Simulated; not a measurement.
# Zn_Na (+1) in a 24-atom cell of NaYS2 (R-3m), part 2 of 2

Aim: the structure, spin and electronic states of Zn_Na in NaYS2 (R-3m) with charge +1. The model is a cell of 24 host atoms with 1 Na taken out and 1 Zn put in.

Plane-wave PAW DFT, LDA; relaxation and single points of a defect supercell at fixed charge in a uniform background.

So far: The starting structure; Relaxation, LDA.

### 3. Single point on the relaxed structure

Level of this step: plane-wave PAW DFT, LDA; single point of a charged defect supercell on the structure relaxed with LDA.

Defect states can disperse in a cell of this size, so the energy is taken again at a 2×2×2 shifted mesh, on the relaxed structure. This run also reports how far each state near the gap is spread.

The sampling is now a 2×2×2 shifted mesh.

File qp1.point/input.yaml:

```yaml
crystal:
  checkpoint: "../qp1.relax.run"
  host: checkpoint
total_charge: 1
basis:
  ecutwfc: 420
  xc_grid: 2
hamiltonian:
  xc: lda
kpoints:
  mp_grid: { grid: [2, 2, 2], shift: [0.5, 0.5, 0.5] }
scf:
  occupations: { method: fermi_dirac, width: 0.01 }
  max_iter: 100
output:
  forces: true
  eigenvalues: true
  charged_corrections:
    epsilon: [5.85, 5.85, 4.44]
    static_epsilon: [15.32, 15.32, 9.12]
    defect_position: [0.5, 0.666667, 0.0]
  eigenstates: { localisation: true }
  populations: true
  band_densities: [{ bands: [v1, v1] }, { bands: [c1, c1] }]
  write_density: true
  write_potential: true
  volumetric_format: npy
checkpoint:
  write: "../qp1.point.run"
  compress: false
  write_wavefunctions: false
  write_every: 100000
```

Run with:

```
$ dft run input.yaml --threads 8 --pin off --max-ram 13189MiB --backend cpu --events-out ev --progress --plain --runs-dir out
```

Numbers of over 12 decimals in the logs are rounded to 6 here.

Output:

```text
[...]
crystal.checkpoint: the structure is that of <dir>, a `relax` run, at its step 15: its result, under lda at a charge of 1 e; 24 atoms read, 0 with a starting moment; no density is read with it (checkpoint.read); crystal.structure_sha256 for this input is
[...]
Crystal: 24 atoms, lattice volume = 509.271 Å³
Basis set: ecut = 420 eV, 9969 PW (Γ), exchange–correlation on 108×160×96 points (8 copies of the dense FFT grid, shifted against one another)
Bands: 121, of which v1, the nominal top of the filled ones, is band 97 counted from 1 (96 counted from 0)
Symmetry: 1 space group operations
[...]
k-points: 4 of 8 (time reversal used)
[...]
SCF iter   1: F=—  HF=-43538.729027 eV  |F-HF|=—  |Δ(HF+E_count)|=         —  Δρ=9.98e-3  dr2=6.20e-1  ethr=1.77e-3  ⟨swp⟩=6.8  Hψ=2072  notcnv=0  defer=12
[...]
SCF iter   9: F=-43538.495086 eV  HF=-43538.495086 eV  |F-HF|=8.88e-10  |Δ(HF+E_count)|=   6.60e-9  Δρ=1.81e-6  dr2=1.72e-8  ethr=5.15e-11  ⟨swp⟩=13.5  Hψ=3225  notcnv=0
SCF 1 converged in 9 iterations: F = -43538.495086 eV  dr2 = 1.72e-8
[...]
SCF converged after 9 iterations
Free energy (F): -43538.495086 eV
[...]
Internal energy: -43538.495086 eV  (E = F + TS)
E sigma→0 (E₀):  -43538.495086 eV
Fermi energy:    7.127240 eV
[...]
--- Forces (eV/Å), atoms counted from 1 ---
  atom   1  Na    -0.00325002     0.00161037    -0.00135686
  atom   2  Y      0.01065124    -0.00144306    -0.00934641
  [... 4 atoms left out ...]
  atom   7  S      0.06549436     0.08072366     0.03680790
  [... 1 atom left out ...]
  atom   9  Na    -0.00480948    -0.00810959    -0.00045723
  [... 1 atom left out ...]
  atom  11  S      0.01773498     0.07446294     0.03071237
  atom  12  S     -0.07374797    -0.04423631    -0.05838051
  [... 5 atoms left out ...]
  atom  18  Y     -0.02544883     0.00572095    -0.03172265
  atom  19  S      0.00466199     0.08918571     0.01400597
  atom  20  S     -0.02383121    -0.14210175     0.00617476
  atom  21  Zn     0.01709522    -0.00018611     0.02370929
  [... 2 atoms left out ...]
  atom  24  S     -0.02258731    -0.04409197    -0.04993893
  max |Σ_I F_I| component: 6.02e-6 eV/Å
[...]
F Makov-Payne    = n/a  (the rows are of the electrons' constant alone; dft place-levels tells what screens the charge)
[...]
--- Band table (eV) ---
[...]
[... further k-points left out ...]
--- Löwdin populations: 24 sites ---
  site symbol       q [e]
     0     Na      8.3369
     1      Y     10.3581
  [... 4 atoms left out ...]
     6      S      6.5229
  [... 1 atom left out ...]
     8     Na      8.3490
  [... 1 atom left out ...]
    10      S      6.5234
    11      S      6.5182
  [... 5 atoms left out ...]
    17      Y     10.3936
    18      S      6.6269
    19      S      6.6218
    20     Zn     10.6943
  [... 2 atoms left out ...]
    23      S      6.6408
  spilling = 0.003747 (of n_electrons = 194.000000)
--- Band densities, each state counted as filled ---
  window                                       electrons  max residual (eV)  cut levels
  bands: [v1, v1]                               2.000000             1.4e-9           0
  bands: [c1, c1]                               2.000000             1.9e-4           0
```

Elapsed: 6.2 s, on 8 threads of Arm Neoverse V2, shared host; peak memory 1.4 GiB; 45 s of CPU time.

The column dr2 measures how far the density is from self-consistency, as an energy; F and HF (Harris–Foulkes) agree once it is small.

Under LDA at a 2×2×2 shifted mesh the largest force component on this structure is 0.14 eV/Å, so it isn't at rest in these settings.

From eigenstates.tsv, first k-point; energies on the run's zero. The participation number counts the atoms that a state is spread over, of 24; bands count from 0.

```csv
spin,band,energy (eV),occupation,participation,largest share on,share
both,91,5.319,2.00,11.6,S15,0.19
both,92,5.533,2.00,13.4,S7,0.14
both,93,5.562,2.00,12.3,S11,0.14
both,94,5.675,2.00,12.9,S7,0.13
both,95,5.897,2.00,13.1,S11,0.13
both,96,5.966,2.00,12.9,S11,0.14
both,97,8.539,0.00,12.2,Zn21,0.17
both,98,8.758,0.00,16.3,Y22,0.11
both,99,8.986,0.00,15.3,Y6,0.13
both,100,9.207,0.00,15.7,Y22,0.12
both,101,9.271,0.00,14.2,Y14,0.14
```

Under LDA at the first k-point of a 2×2×2 shifted mesh, the highest filled state is spread over 13 of 24 atoms, and the lowest empty one, 2.57 eV above it, is spread over 12 of 24 atoms.

Valence electrons by atom (Löwdin), nearest atoms first, with the excess over far atoms of the same element, which can also hold differences between inequivalent host sites (the log counts sites from 0):

```csv
atom,distance from the centre (Å),electrons,excess
Zn21,1.01,10.694,-
S19,2.67,6.627,0.086
S20,2.70,6.622,0.081
S24,2.73,6.641,0.100
S7,2.85,6.523,-0.018
S11,2.87,6.523,-0.017
S12,2.90,6.518,-0.023
Na9,3.76,8.349,0.005
```

Smooth density of the highest filled band in the ab plane at fractional z = 0.000, through the centre, with atoms of Na and Zn within 0.45 Å of it.

Ten even steps from '_' (0.05 × 1e-3 Å⁻³) to '@' (4.33 × 1e-3 Å⁻³), each cell a mean:
```
::..__..::::--::..____..____....::::....____
________::--====--..__________....::....____
________..--==++++--..__________........____
__________..--++**==::..__________......____
____________..::====::..____________________
______..________..::....____________________
______......________________......__________
--..__........____________::--::....______..
....______....__________..**@@==....________
________________________::++##--____________
::::::..________________..::::..____________
::--==--::..____..________......__________..
..::------....__..__________________________
__..::::::....______________________________
______........________________....__________
..____..........__..::::____..........______
::::____..::::::..__..::..__..::::::::..____
________....::::::..________..::------::..__
..::::..__....::::::............::----::....
::--====::......::::....::::::::::::::::....
::==++**++::..__........::--====--::........
..::==****==::..________..--==++==--....____
__..::==++==--..__________..--====--::______
::__..::------::____::..____..::----::..__::
```
Columns run along a (7.8 Å), rows up along b (11.7 Å). Atoms in or near the plane, at fractional coordinates: Na at (0.00, 0.00), Na at (0.02, 0.32), Na at (0.01, 0.67), Na at (0.49, 0.00), Na at (0.49, 0.34), Zn at (0.63, 0.62).

Smooth density of the lowest empty band in the ab plane at fractional z = 0.000, through the centre, with atoms of Na and Zn within 0.45 Å of it.

Values in units of 1e-2 Å⁻³, 13 rows by 16 columns, each cell a mean:
```
0.0 0.0 0.1 0.1 0.1 0.1 0.0 0.0 0.0 0.0 0.1 0.1 0.2 0.1 0.1 0.0
0.0 0.0 0.1 0.1 0.1 0.1 0.1 0.0 0.0 0.0 0.1 0.1 0.2 0.2 0.2 0.1
0.1 0.0 0.1 0.2 0.2 0.3 0.5 0.6 0.5 0.3 0.1 0.1 0.1 0.1 0.1 0.1
0.0 0.0 0.1 0.2 0.3 0.6 1.2 2.2 3.0 2.5 1.5 0.6 0.2 0.1 0.0 0.0
0.0 0.0 0.1 0.1 0.2 0.4 0.9 2.4 4.2 2.7 1.3 1.8 1.0 0.4 0.1 0.1
0.1 0.1 0.1 0.1 0.1 0.1 0.3 0.7 1.7 2.8 2.3 1.8 1.5 0.8 0.4 0.1
0.1 0.1 0.1 0.1 0.1 0.1 0.1 0.1 0.2 0.5 0.9 0.9 0.6 0.4 0.2 0.1
0.0 0.1 0.1 0.2 0.1 0.1 0.0 0.0 0.0 0.1 0.3 0.3 0.3 0.1 0.1 0.0
0.1 0.0 0.1 0.2 0.2 0.1 0.0 0.0 0.0 0.0 0.1 0.1 0.1 0.1 0.1 0.0
0.0 0.0 0.1 0.1 0.2 0.2 0.1 0.0 0.0 0.0 0.1 0.1 0.1 0.1 0.0 0.0
0.1 0.1 0.1 0.1 0.1 0.1 0.1 0.1 0.0 0.1 0.1 0.1 0.1 0.1 0.1 0.1
0.1 0.1 0.2 0.2 0.1 0.1 0.1 0.0 0.0 0.1 0.1 0.1 0.1 0.1 0.0 0.0
0.0 0.1 0.1 0.1 0.1 0.1 0.0 0.0 0.0 0.0 0.1 0.1 0.1 0.1 0.0 0.0
```
Columns run along a (7.8 Å), rows up along b (11.7 Å). Atoms in or near the plane, at fractional coordinates: Na at (0.00, 0.00), Na at (0.02, 0.32), Na at (0.01, 0.67), Na at (0.49, 0.00), Na at (0.49, 0.34), Zn at (0.63, 0.62).

Valence density in the ab plane at fractional z = 0.000, through the centre, with atoms of Na and Zn within 0.45 Å of it. It is the smooth field of the valence electrons, not physical close to the nuclei.

Values in e/Å³, 13 rows by 16 columns, each cell a mean:
```
 7  3  0  0  0  0  0  2  6  2  0  0  0  0  0  2
 0  0  0  0  0  0  0  0  0  0  0  0  0  0  0  0
 0  0  0  0  0  0  0  0  0  0  0  0  0  0  0  0
 5  1  0  0  0  0  0  0  0  0  0  0  0  0  0  4
11  5  0  0  0  0  0  0  0  3  7  2  0  0  0  3
 0  0  0  0  0  0  0  0  0  1  3  2  0  0  0  0
 0  0  0  0  0  0  0  0  0  0  0  0  0  0  0  0
 0  0  0  0  0  0  0  1  0  0  0  0  0  0  0  0
12  3  0  0  0  0  1 11 11  1  0  0  0  0  0  6
 3  2  0  0  0  0  0  0  2  1  0  0  0  0  0  0
 0  0  0  0  0  0  0  0  0  0  0  0  0  0  0  0
 0  0  0  0  0  0  0  0  0  0  0  0  0  0  0  0
 8  1  0  0  0  0  1  9  7  1  0  0  0  0  1  7
```
Columns run along a (7.8 Å), rows up along b (11.7 Å). Atoms in or near the plane, at fractional coordinates: Na at (0.00, 0.00), Na at (0.02, 0.32), Na at (0.01, 0.67), Na at (0.49, 0.00), Na at (0.49, 0.34), Zn at (0.63, 0.62).

### 4. A series in potentials

File qp1.s0/input.yaml:

```yaml
crystal:
  checkpoint: "../qp1.relax.run"
  host: checkpoint
total_charge: 1
basis:
  ecutwfc: 420
  xc_grid: 2
hamiltonian:
  xc: lda
  pseudopotentials: { kind: paw, source: dft }
kpoints:
  mp_grid: { grid: [2, 2, 2], shift: [0.5, 0.5, 0.5] }
scf:
  occupations: { method: fermi_dirac, width: 0.01 }
  max_iter: 100
output:
  forces: true
  eigenvalues: true
  charged_corrections:
    epsilon: [5.85, 5.85, 4.44]
    static_epsilon: [15.32, 15.32, 9.12]
    defect_position: [0.5, 0.666667, 0.0]
checkpoint:
  write: "../qp1.s0.run"
  compress: false
  write_wavefunctions: false
  write_every: 100000
```

Single points on the same structure, on Arm Neoverse V2, shared host:

```csv
setting,threads,largest force (eV/Å),SCF cycles,time,peak memory (GiB)
hard PAW,8,0.139,10,6.5 s,1.6
hard PAW,8,0.142,10,9.7 s,2.4
hard PAW,8,0.142,10,15 s,3.5
norm-conserving,8,0.158,9,8.2 s,1.9
norm-conserving,8,0.143,9,15 s,3.2
norm-conserving,8,0.142,9,23 s,4.7
```

From the caveats of place-levels on the LDA run of this state at a 2×2×2 shifted mesh, each cut to its opening words:

- charge +1: it parts from the run at its places by a charge that spreads by about 1.9 Å along one vector (1.2 Å or more is wide), by its potential at epsilon [5.85, 5.85, [...]
- charge +1: its displacements don't fall off away from the defect: farther atoms stand 0.052 Å off the host's places

### 5. Summary of results

```json
{
  "charge": "+1",
  "total moment": "none, the run has no spin polarisation",
  "energy gained in the first finished relaxation of this state as set up": "0.68 eV, from the randomly displaced start",
  "largest displacement from the ideal sites": "1.00 Å",
  "neighbours of Zn21": "S 2.27, S 2.28, S 2.30, Na 3.25, Na 3.27, Y 3.27 Å",
  "move of Zn21 off its site": "1.00 Å",
  "highest filled state at the first k-point": "spread over 13 of 24 atoms",
  "lowest empty state at the first k-point": "2.57 eV above it, spread over 12 of 24 atoms"
}
```

At charge +1 the cell relaxes by 0.68 eV from its start (a figure that depends in part on that start) in its first finished relaxation; after the last one (LDA) atoms stand up to 1.00 Å from the ideal sites; at the first k-point the highest filled state is spread over 13 of 24 atoms and the lowest empty one lies 2.57 eV above it. place-levels (LDA) holds charge +1 at 0 μB, and puts (+1/0) at 1.99 eV above the valence top, with a gap of 1.99 eV. The energy fell by 0.680 eV from the randomly displaced start; against the sites as typed, Zn21 ends farthest off, by 1.00 Å, once the mean shift is taken out. Zn21 ends 1.01 Å from where it was put, so the defect's name tells the start alone. Against a neutral run at the same places, place-levels reads the difference in charge as wide (1.90 Å where it is widest against the cell, wide from 1.15 Å); the carrier so read can be that of either run. Keep in mind: the images are only 6.8 Å apart; LDA makes the gap too small and tends to spread out bound carriers; force components of up to 0.14 eV/Å remain in a run at the final settings.

[Logs are printed without paths, hosts, clocks, repeated set-up lines and the standing remarks that a program may print on its own settings, such as how far it seeks lower states.]

[Hosts, paths, dates, database ids (printed as entryN), source tags and the programs' standing remarks are cut or masked in the printed files.]

[A defect's name tells the site on which it was built; relaxed atoms can leave that site.]

[For some hosts the program warned that the k-mesh of the response run may be too coarse for force constants and the static dielectric constant; such warnings are not shown here.]
